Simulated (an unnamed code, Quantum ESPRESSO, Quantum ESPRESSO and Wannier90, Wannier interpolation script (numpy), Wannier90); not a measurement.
## Spin Hall response of MgPd

Wanted: a Wannier model of MgPd with spin–orbit coupling and its spin Hall conductivity.

Program: Quantum ESPRESSO and Wannier90. Level of theory: PBE, plane waves, spinors with spin–orbit coupling; Wannier interpolation. Results are calculated unless marked as measured.

In doubt: a PseudoDojo file used here is known to give poor structures and forces, which bears on pressures, cells, forces and phonons.

### Step 1. The structure

It takes space group Pm-3m (No. 221, cubic). Conventional cell: a = 3.160 Å, b = 3.160 Å, c = 3.160 Å, α = 90.00°, β = 90.00°, γ = 90.00°. Nearest to Mg lie 8 Pd at 2.74 Å. Nearest to Pd lie 8 Mg at 2.74 Å. Farther neighbours are not listed.

The cell is taken from the Crystallography Open Database. 

### Step 2. Self-consistent run

A spin Hall current needs spin–orbit coupling here, so the states are spinors from the start. The run fixes the density and the energy scale for the windows of the Wannier step.

File scf.in:

```
&control
  calculation = 'scf', prefix = 'w', outdir = './tmp', pseudo_dir = './pseudo'
/
&system
  ibrav = 0, nat = 2, ntyp = 2
  ecutwfc = 71
  occupations = 'smearing', smearing = 'fd', degauss = 0.003675
  nbnd = 45
  noncolin = .true., lspinorb = .true.
/
&electrons
  conv_thr = 1e-09, mixing_beta = 0.4, mixing_mode = 'plain', electron_maxstep = 100
/
CELL_PARAMETERS angstrom
 3.16000000 0.00000000 0.00000000
 0.00000000 3.16000000 0.00000000
 0.00000000 0.00000000 3.16000000
ATOMIC_SPECIES
 Mg 1.0 Mg.upf
 Pd 1.0 Pd.upf
ATOMIC_POSITIONS crystal
 Mg 0.00000000 0.00000000 0.00000000
 Pd 0.50000000 0.50000000 0.50000000
K_POINTS automatic
 7 7 7 0 0 0
```

Launch:

```
$ OMP_NUM_THREADS=1 mpirun -n 2 pw.x -nk 2 -in scf.in > scf.out
```

The program printed:

```text
[excerpt: banner, timings and solver notes left out]
Program PWSCF v.7.5 starts
     bravais-lattice index     =            0
     lattice parameter (alat)  =       5.9715  a.u.
     unit-cell volume          =     212.9403 (a.u.)^3
     number of atoms/cell      =            2
     number of atomic types    =            2
     number of electrons       =        28.00
     number of Kohn-Sham states=           45
     kinetic-energy cutoff     =      71.0000  Ry
     charge density cutoff     =     284.0000  Ry
     scf convergence threshold =      1.0E-09
     mixing beta               =       0.4000
     number of iterations used =            8  plain     mixing
     Exchange-correlation= PBE
                           (   1   4   3   4   0   0   0)
     Non magnetic calculation with spin-orbit
     celldm(1)=   5.971535  celldm(2)=   0.000000  celldm(3)=   0.000000
     celldm(4)=   0.000000  celldm(5)=   0.000000  celldm(6)=   0.000000
     crystal axes: (cart. coord. in units of alat)
               a(1) = (   1.000000   0.000000   0.000000 )
               a(2) = (   0.000000   1.000000   0.000000 )
               a(3) = (   0.000000   0.000000   1.000000 )
     reciprocal axes: (cart. coord. in units 2 pi/alat)
               b(1) = (  1.000000  0.000000  0.000000 )
               b(2) = (  0.000000  1.000000  0.000000 )
               b(3) = (  0.000000  0.000000  1.000000 )
     PseudoPot. # 1 for Mg read from file:
     ./pseudo/Mg.upf
     Pseudo is Norm-conserving, Zval = 10.0
     Generated using ONCVPSP code by D. R. Hamann
     PseudoPot. # 2 for Pd read from file:
     ./pseudo/Pd.upf
     Pseudo is Norm-conserving + core correction, Zval = 18.0
     Generated using ONCVPSP code by D. R. Hamann
     atomic species   valence    mass     pseudopotential
     Mg               10.00     1.00000     Mg( 1.00)
     Pd               18.00     1.00000     Pd( 1.00)
     48 Sym. Ops., with inversion, found
   Cartesian axes
     site n.     atom                  positions (alat units)
         1        Mg     tau(   1) = (   0.0000000   0.0000000   0.0000000  )
         2        Pd     tau(   2) = (   0.5000000   0.5000000   0.5000000  )
     number of k points=    20  Fermi-Dirac smearing, width (Ry)=  0.0037
                       cart. coord. in units 2pi/alat
        k(    1) = (   0.0000000   0.0000000   0.0000000), wk =   0.0029155
        k(    2) = (   0.0000000   0.0000000   0.1428571), wk =   0.0174927
[... cut ...]
    30.6922  30.6922  32.1271  32.1414  32.1529
          k = 0.2857 0.2857 0.4286 (  2152 PWs)   bands (ev):
   -70.7240 -70.7240 -61.4585 -61.4585 -39.5825 -39.5825 -35.1309 -35.1309
   -35.1179 -35.1179 -28.4344 -28.4344 -28.1492 -28.1492 -28.1444 -28.1444
     9.2923   9.2923   9.8984   9.8984  10.1661  10.1661  11.0649  11.0649
    11.3808  11.3808  13.0455  13.0455  15.3173  15.3173  19.2698  19.2698
    20.5755  20.5755  21.6636  21.6636  22.2874  22.2874  25.4402  25.4402
    28.4755  28.4755  33.1184  33.1184  34.5344
          k = 0.2857 0.4286 0.4286 (  2165 PWs)   bands (ev):
   -70.7232 -70.7232 -61.4582 -61.4582 -39.5859 -39.5859 -35.1357 -35.1357
   -35.1226 -35.1226 -28.4366 -28.4366 -28.1515 -28.1515 -28.1465 -28.1465
     9.2260   9.2260   9.7893   9.7893   9.9778   9.9778  11.2521  11.2521
    12.0919  12.0919  14.2077  14.2077  15.8470  15.8470  17.5314  17.5314
    19.8516  19.8516  21.5797  21.5797  23.1447  23.1447  23.4427  23.4427
    25.9069  25.9069  34.9258  34.9258  36.4312
          k = 0.4286 0.4286 0.4286 (  2179 PWs)   bands (ev):
   -70.7224 -70.7224 -61.4578 -61.4578 -39.5891 -39.5891 -35.1338 -35.1338
   -35.1337 -35.1337 -28.4390 -28.4390 -28.1518 -28.1518 -28.1512 -28.1512
     9.3698   9.3698   9.4618   9.4618   9.6482   9.6482  12.1179  12.1179
    12.1484  12.1484  15.5168  15.5168  17.1090  17.1090  17.3307  17.3307
    19.8124  19.8124  21.1403  21.1403  21.1766  21.1766  21.6194  21.6194
    23.2839  23.2839  38.4812  38.4818  38.4858
     the Fermi energy is    13.8946 ev
!    total energy              =    -389.84452439 Ry
     estimated scf accuracy    <          6.8E-10 Ry
     smearing contrib. (-TS)   =      -0.00062425 Ry
     internal energy E=F+TS    =    -389.84390013 Ry
     The total energy is F=E-TS. E is the sum of the following terms:
     one-electron contribution =    -180.46285401 Ry
     hartree contribution      =      98.75921198 Ry
     xc contribution           =     -58.33661600 Ry
     ewald contribution        =    -249.80364211 Ry
     convergence has been achieved in   9 iterations
     XML data file, charge density, pseudopotentials, collected wavefunctions
     Called by init_run:
     Called by electrons:
     Called by c_bands:
     Called by *egterg:
     Called by h_psi:
                                        0.00s GPU  (     307 calls)
     General routines
     Parallel routines
=------------------------------------------------------------------------------=
   JOB DONE.
=------------------------------------------------------------------------------=
=------------------------------------------------------------------------------=
   JOB DONE.
=------------------------------------------------------------------------------=
```

Elapsed: 22 s, on 2 MPI ranks of Arm Neoverse V2, shared host.

Numbers from this step:

| Item | Value |
| --- | --- |
| Fermi energy | 13.89 eV |

The run, held to time reversal, converged; its Fermi energy lies at 13.89 eV on this program's zero.

### Step 3. States along a path

A path that lies mostly off the mesh serves as the test of the interpolation.

File bands.in:

```
&control
  calculation = 'bands', prefix = 'w', outdir = './tmp', pseudo_dir = './pseudo', verbosity = 'low'
/
&system
  ibrav = 0, nat = 2, ntyp = 2
  ecutwfc = 71
  occupations = 'smearing', smearing = 'fd', degauss = 0.003675
  nbnd = 45
  noncolin = .true., lspinorb = .true.
/
&electrons
  conv_thr = 1e-09, mixing_beta = 0.4, mixing_mode = 'plain', electron_maxstep = 100, diago_full_acc = .true.
/
CELL_PARAMETERS angstrom
 3.16000000 0.00000000 0.00000000
 0.00000000 3.16000000 0.00000000
 0.00000000 0.00000000 3.16000000
ATOMIC_SPECIES
 Mg 1.0 Mg.upf
 Pd 1.0 Pd.upf
ATOMIC_POSITIONS crystal
 Mg 0.00000000 0.00000000 0.00000000
 Pd 0.50000000 0.50000000 0.50000000
K_POINTS crystal_b
6
 0.00000000 0.00000000 0.00000000 10
 0.00000000 0.50000000 0.00000000 10
 0.50000000 0.50000000 0.00000000 10
 0.00000000 0.00000000 0.00000000 10
 0.50000000 0.50000000 0.50000000 10
 0.00000000 0.50000000 0.00000000 10
```

Launch:

```
$ OMP_NUM_THREADS=1 mpirun -n 2 pw.x -nk 2 -in bands.in > bands.out
```

The program printed:

```text
[excerpt: banner, timings and solver notes left out]
[banner, memory and clock lines left out]
     bravais-lattice index     =            0
     lattice parameter (alat)  =       5.9715  a.u.
     unit-cell volume          =     212.9403 (a.u.)^3
     number of atoms/cell      =            2
     number of atomic types    =            2
     number of electrons       =        28.00
     number of Kohn-Sham states=           45
     kinetic-energy cutoff     =      71.0000  Ry
     charge density cutoff     =     284.0000  Ry
     Exchange-correlation= PBE
[...]
k = 0.0000 0.5000 0.0000 (  2104 PWs)   bands (ev):
   -70.7265 -70.7265 -61.4600 -61.4600 -39.5704 -39.5704 -35.1260 -35.1260
   -35.0877 -35.0877 -28.4280 -28.4280 -28.1470 -28.1470 -28.1319 -28.1319
     8.6873   8.6873   9.9470   9.9470  10.2223  10.2223  10.7362  10.7362
    10.9240  10.9240  11.7345  11.7345  13.3874  13.3874  22.2524  22.2524
    23.9872  23.9872  24.2680  24.2680  26.7915  26.7915  26.8709  26.8709
    27.6598  27.6598  28.8947  28.8947  30.4403
     XML data file, pseudopotentials, collected wavefunctions
                                        0.00s GPU  (     799 calls)
                                        0.00s GPU  (     799 calls)
```

Run time: 37 s. Hardware: 2 MPI ranks; 74 s of CPU time.

### Step 4. Non-self-consistent run

This interface needs every point of a uniform mesh, without symmetry, and many empty states for the outer window.

File nscf.in:

```
&control
  calculation = 'nscf', prefix = 'w', outdir = './tmp', pseudo_dir = './pseudo', verbosity = 'low'
/
&system
  ibrav = 0, nat = 2, ntyp = 2
  ecutwfc = 71
  occupations = 'smearing', smearing = 'fd', degauss = 0.003675
  nbnd = 70
  noncolin = .true., lspinorb = .true.
  nosym = .true., noinv = .true.
/
&electrons
  conv_thr = 1e-09, mixing_beta = 0.4, mixing_mode = 'plain', electron_maxstep = 100, diago_full_acc = .true.
/
CELL_PARAMETERS angstrom
 3.16000000 0.00000000 0.00000000
 0.00000000 3.16000000 0.00000000
 0.00000000 0.00000000 3.16000000
ATOMIC_SPECIES
 Mg 1.0 Mg.upf
 Pd 1.0 Pd.upf
ATOMIC_POSITIONS crystal
 Mg 0.00000000 0.00000000 0.00000000
 Pd 0.50000000 0.50000000 0.50000000
K_POINTS crystal
64
 0.0000000000 0.0000000000 0.0000000000 0.01562500
 0.0000000000 0.0000000000 0.2500000000 0.01562500
 0.0000000000 0.0000000000 0.5000000000 0.01562500
 ... (the rest of the uniform mesh)
```

Launch:

```
$ OMP_NUM_THREADS=1 mpirun -n 2 pw.x -nk 2 -in nscf.in > nscf.out
```

The program printed:

```text
[excerpt: banner, timings and solver notes left out]
[banner, memory and clock lines left out]
     bravais-lattice index     =            0
     lattice parameter (alat)  =       5.9715  a.u.
     unit-cell volume          =     212.9403 (a.u.)^3
     number of atoms/cell      =            2
     number of atomic types    =            2
     number of electrons       =        28.00
     number of Kohn-Sham states=           70
     kinetic-energy cutoff     =      71.0000  Ry
     charge density cutoff     =     284.0000  Ry
[...]
19.6675  19.6675  24.8111  24.8111  24.9320  24.9320  26.1194  26.1194
    30.8196  30.8196  30.8553  30.8553  32.5089  32.5089  35.9960  35.9960
    36.0582  36.0582  37.1519  37.1519  37.1800  37.1800  40.7566  40.7566
    41.0161  41.0161  43.3326  43.3326  45.5643  45.5643  46.7964  46.7964
    46.8545  46.8545  49.9206  49.9206  50.0030  50.0030
     the Fermi energy is    13.5761 ev
     (compare with:    13.8946 eV, computed in scf)
     XML data file, pseudopotentials, collected wavefunctions
                                        0.00s GPU  (    1129 calls)
                                        0.00s GPU  (    1129 calls)
```

The job ended after 92 s (2 MPI ranks).

### Step 5. The interface to Wannier90

Overlaps between neighbouring points give spreads and the position operator; the spin matrices serve the spin current.

File pw2wan.in:

```
&inputpp
  outdir = './tmp', prefix = 'w', seedname = 'w'
  write_mmn = .true., write_amn = .true., write_spn = .true., spn_formatted = .true.
/
```

Launch:

```
$ OMP_NUM_THREADS=1 mpirun -n 2 pw2wannier90.x -in pw2wan.in > pw2wannier90.out
```

The program printed:

```text
[excerpt: banner, timings and solver notes left out]
[banner, memory and clock lines left out]
     Reading nscf_save data
     ./tmp/w.save/
     IMPORTANT: XC functional enforced from input :
     Exchange-correlation= PBE
                           (   1   4   3   4   0   0   0)
     Any further DFT definition will be discarded
     Please, verify this is what you really want
     Reading collected, re-writing distributed wavefunctions
      Spin CASE ( non-collinear )
  Wannier mode is: standalone
  -----------------
  *** Reading nnkp
  -----------------
[...]
0.000000    0.000000    0.000000  1  1  1    1.000000
[... cut ...]
  *** Compute  A projections
  Number of local k points =       64
  AMN calculated
  ---------------
  *** Compute  M
  ---------------
  Number of local k points =       64
  MMN calculated
  ------------------
  *** Compute  Spin
  ------------------
  Number of local k points =       64
  SPIN calculated
  *** Orbital terms are not computed
  *** SHC terms are not computed
  ----------------
  *** Write bands
  ----------------
  *** Plot info is not printed
  *** Parity info is not printed
  ------------
  *** Stop pp
  ------------
     Internal routines:
     Internal routines:
```

The job ended after 23 s (2 MPI ranks).

### Step 6. A variant

This run tests a mistake that is easy to make.

File w.win:

```
num_wann = 26
num_bands = 54
exclude_bands = 1-16
dis_win_max = 45.9
dis_froz_max = 40.78
dis_num_iter = 100
dis_conv_tol = 1e-7
dis_mix_ratio = 0.8
num_iter = 0
conv_tol = 1e-6
conv_window = 4
num_print_cycles = 50
guiding_centres = true
spinors = true
spn_formatted = true
write_u_matrices = true
begin projections
f=0.000000,0.000000,0.000000:s;p
f=0.500000,0.500000,0.500000:s;p;d
end projections
begin unit_cell_cart
ang
 3.16000000 0.00000000 0.00000000
 0.00000000 3.16000000 0.00000000
 0.00000000 0.00000000 3.16000000
end unit_cell_cart
begin atoms_frac
Mg 0.00000000 0.00000000 0.00000000
Pd 0.50000000 0.50000000 0.50000000
end atoms_frac
mp_grid = 4 4 4
begin kpoints
 0.0000000000 0.0000000000 0.0000000000
 0.0000000000 0.0000000000 0.2500000000
 0.0000000000 0.0000000000 0.5000000000
 ... (the rest of the uniform mesh)
end kpoints
```

Launch:

```
$ OMP_NUM_THREADS=1 wannier90.x w > wannier90_bad.out
```

The program printed:

```text
[excerpt: banners, tables of k-points and intermediate centres left out]
                                    SYSTEM
                                    ------
                              Lattice Vectors (Ang)
                    a_1     3.160000   0.000000   0.000000
                    a_2     0.000000   3.160000   0.000000
                    a_3     0.000000   0.000000   3.160000
                   Unit Cell Volume:      31.55450  (Ang^3)
                        Reciprocal-Space Vectors (Ang^-1)
                    b_1     1.988350   0.000000   0.000000
                    b_2     0.000000   1.988350   0.000000
                    b_3     0.000000   0.000000   1.988350
 *----------------------------------------------------------------------------*
 |   Site       Fractional Coordinate          Cartesian Coordinate (Ang)     |
 +----------------------------------------------------------------------------+
 | mg   1   0.00000   0.00000   0.00000   |    0.00000   0.00000   0.00000    |
 | pd   1   0.50000   0.50000   0.50000   |    1.58000   1.58000   1.58000    |
 *----------------------------------------------------------------------------*
                                ------------
                                K-POINT GRID
[... cut ...]
 |          -----             -----------------          ------------         |
 +----------------------------------------------------------------------------+
 | The b-vectors are chosen automatically                                     |
 | The following shells are used:                       1                     |
 +----------------------------------------------------------------------------+
 |                        Shell   # Nearest-Neighbours                        |
 |                        -----   --------------------                        |
 |                          1               6                                 |
 +----------------------------------------------------------------------------+
 | Completeness relation is fully satisfied [Eq. (B1), PRB 56, 12847 (1997)]  |
 +----------------------------------------------------------------------------+
 |                  b_k Vectors (Ang^-1) and Weights (Ang^2)                  |
 |                  ----------------------------------------                  |
 |            No.         b_k(x)      b_k(y)      b_k(z)        w_b           |
 |            ---        --------------------------------     --------        |
 +----------------------------------------------------------------------------+
 |                           b_k Directions (Ang^-1)                          |
 |                           -----------------------                          |
 |            No.           x           y           z                         |
 |            ---        --------------------------------                     |
 +----------------------------------------------------------------------------+
 Starting a new Wannier90 calculation ...
 Reading overlaps from w.mmn
 Reading projections from w.amn
 *------------------------------- DISENTANGLE --------------------------------*
 +----------------------------------------------------------------------------+
 |                              Energy  Windows                               |
 |                              ---------------                               |
 |                   Outer:    6.03152  to   45.90000  (eV)                   |
 |                   Inner:    6.03152  to   40.78000  (eV)                   |
 +----------------------------------------------------------------------------+
 ERROR AT K-POINT    1 THERE ARE 46 BANDS INSIDE THE INNER WINDOW AND ONLY26 TARGET BANDS
BANDS: (eV)   6.03152    6.03152    9.59804    9.59804    9.59804    9.59804   11.52160   11.52160   11.52160   11.52160
  11.80004   11.80004   20.49915   20.49915   20.83255   20.83255   20.83255   20.83255   23.52107   23.52107
  23.52107   23.52107   28.09085   28.09085   33.21677   33.21677   33.21677   33.21677   33.21677   33.21677
  34.97997   34.97997   34.97997   34.97997   35.03625   35.03625   37.75982   37.75982   37.75982   37.75982
  37.98498   37.98498   38.67180   38.67180   38.67180   38.67180   43.95309   43.95309
 Exiting.......
 dis_windows: More states in the frozen window than target WFs
 (rank: 0)
```

The program refused the input before any cycle.

The program's message: “dis_windows: More states in the frozen window than target WFs”

The fault put into the input: more frozen states than functions.

Every frozen state needs a function of its own, and at some k-point this window holds more states than there are functions. The top of the frozen window has to come down.

(Continued in part 2 of 3.)

[Logs and program files are shortened in this print: banners, set-up blocks, solver, clock and traceback lines can be left out without a mark of their own.]

[Logs are printed without paths, hosts, clocks, repeated set-up lines and the standing remarks that a program may print on its own settings, such as how far it seeks lower states.]

[Hosts, paths, dates, database ids (printed as entryN), source tags and the programs' standing remarks are cut or masked in the printed files.]

[Where a cell is said to come from a database of computed structures, the database is the Materials Project.]

[Lattice constants of own cells that a recipe calls measured were typed without a cited source.]
